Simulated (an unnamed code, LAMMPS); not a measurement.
# Settings and their price: glassy nearly rigid 62ZrO2-38SiO2 (mol %) at 1800 K (78 atoms)

Density of this cell: 3.93 g/cm³. The cell holds 78 atoms: 16 Zr, 10 Si and 52 O. Its edges and angles: a = 10.279 Å, b = 10.279 Å, c = 10.279 Å, α = 90.0°, β = 90.0°, γ = 90.0°. 78 atoms (16 Zr, 10 Si, 52 O) placed at random at 3.93 g/cm³, melted at 4000 K for 10 ps at fixed volume with the Morse and Coulomb pair potential with partial charges (Pedone, Malavasi, Menziani, Cormack and Segre, J. Phys. Chem. B 110, 11780 (2006)). Snapshot at the end of a hold of 10 ps at 1800 K and fixed volume.

Geometry: as built.

Reference run: Kohn-Sham DFT, PBE, PAW (set soft_2), plane waves (unnamed code), cutoff 420 eV, Γ point, fixed occupations.

```
r.m.s. force component                           : 1.782 eV/Å
pressure                                         : -3.665 GPa
gap (highest filled to lowest empty level) : 2.191 eV
SCF cycles                                       : 12
time                                             : 66 s on 4 threads of Arm Neoverse N1, shared host
```

**Question.** The same geometry is run again with each of these changes. How far do the results move, and how long does each run take?
- cutoff 250 eV
- own harder PAW set (930 eV)
- cutoff 200 eV
- dispersion D4
- spin polarised
- functional HSE06

Differences are against the plane-wave reference (Kohn-Sham DFT, PBE, PAW (set soft_2), plane waves), whose r.m.s. force component is 1.78 eV/Å. Energies are set beside the reference only for runs with its functional, potentials and electron count. The program adds a Pulay correction for the finite basis to its stress, so pressure follows the cutoff otherwise than in a code without one. Times are for 4 threads of Arm Neoverse N1, shared host. The reference's time includes ELF and grids, which some other runs skip.

| run | Δ force, r.m.s. (meV/Å) | share of r.m.s. force (%) | Δ energy (meV/atom) | Δ pressure (GPa) | Δ gap (eV) | cycles | time | host memory (GiB) |
| --- | --- | --- | --- | --- | --- | --- | --- | --- |
| reference | - | - | - | - | - | 12 | 66 s | 1.4 |
| cutoff 250 eV | 185 | 10.4 | 1248 | -0.458 | -0.0142 | 13 | 25 s | 0.83 |
| own harder PAW set (930 eV) | 6.95 | 0.390 | - | -0.0406 | -0.0013 | 17 | 2.3 min | 4.1 |
| cutoff 200 eV | 525 | 29.4 | 4493 | 0.569 | -0.129 | 13 | 20 s | 0.67 |
| dispersion D4 | 15.1 | 0.845 | - | -2.06 | 0 | 12 | 45 s | 1.4 |
| spin polarised § | 0.018 | 0.001 | 0 | 0 | 0 | 16 | 5.5 min | 2.0 |
| functional HSE06 | 190 | 10.6 | - | -5.19 | 1.44 | 21 | 12 min | 3.3 |

§ No starting moments were typed, so this run doesn't test for magnetism.

Among the changes of functional, dispersion, potentials or spin set against this reference that can be judged, functional HSE06 moves the forces most, by 190 meV/Å r.m.s. (11 %). Left aside, for changing more than the model or being in doubt: spin polarised (0.018 meV/Å). Among numerical settings the force difference runs from 185 meV/Å (cutoff 250 eV) to 525 meV/Å (cutoff 200 eV). The gap changes by +1.44 eV with HSE06. 

[Logs are printed without paths, hosts, clocks, repeated set-up lines and the standing remarks that a program may print on its own settings, such as how far it seeks lower states.]

[Hosts, paths, dates, database ids (printed as entryN), source tags and the programs' standing remarks are cut or masked in the printed files.]
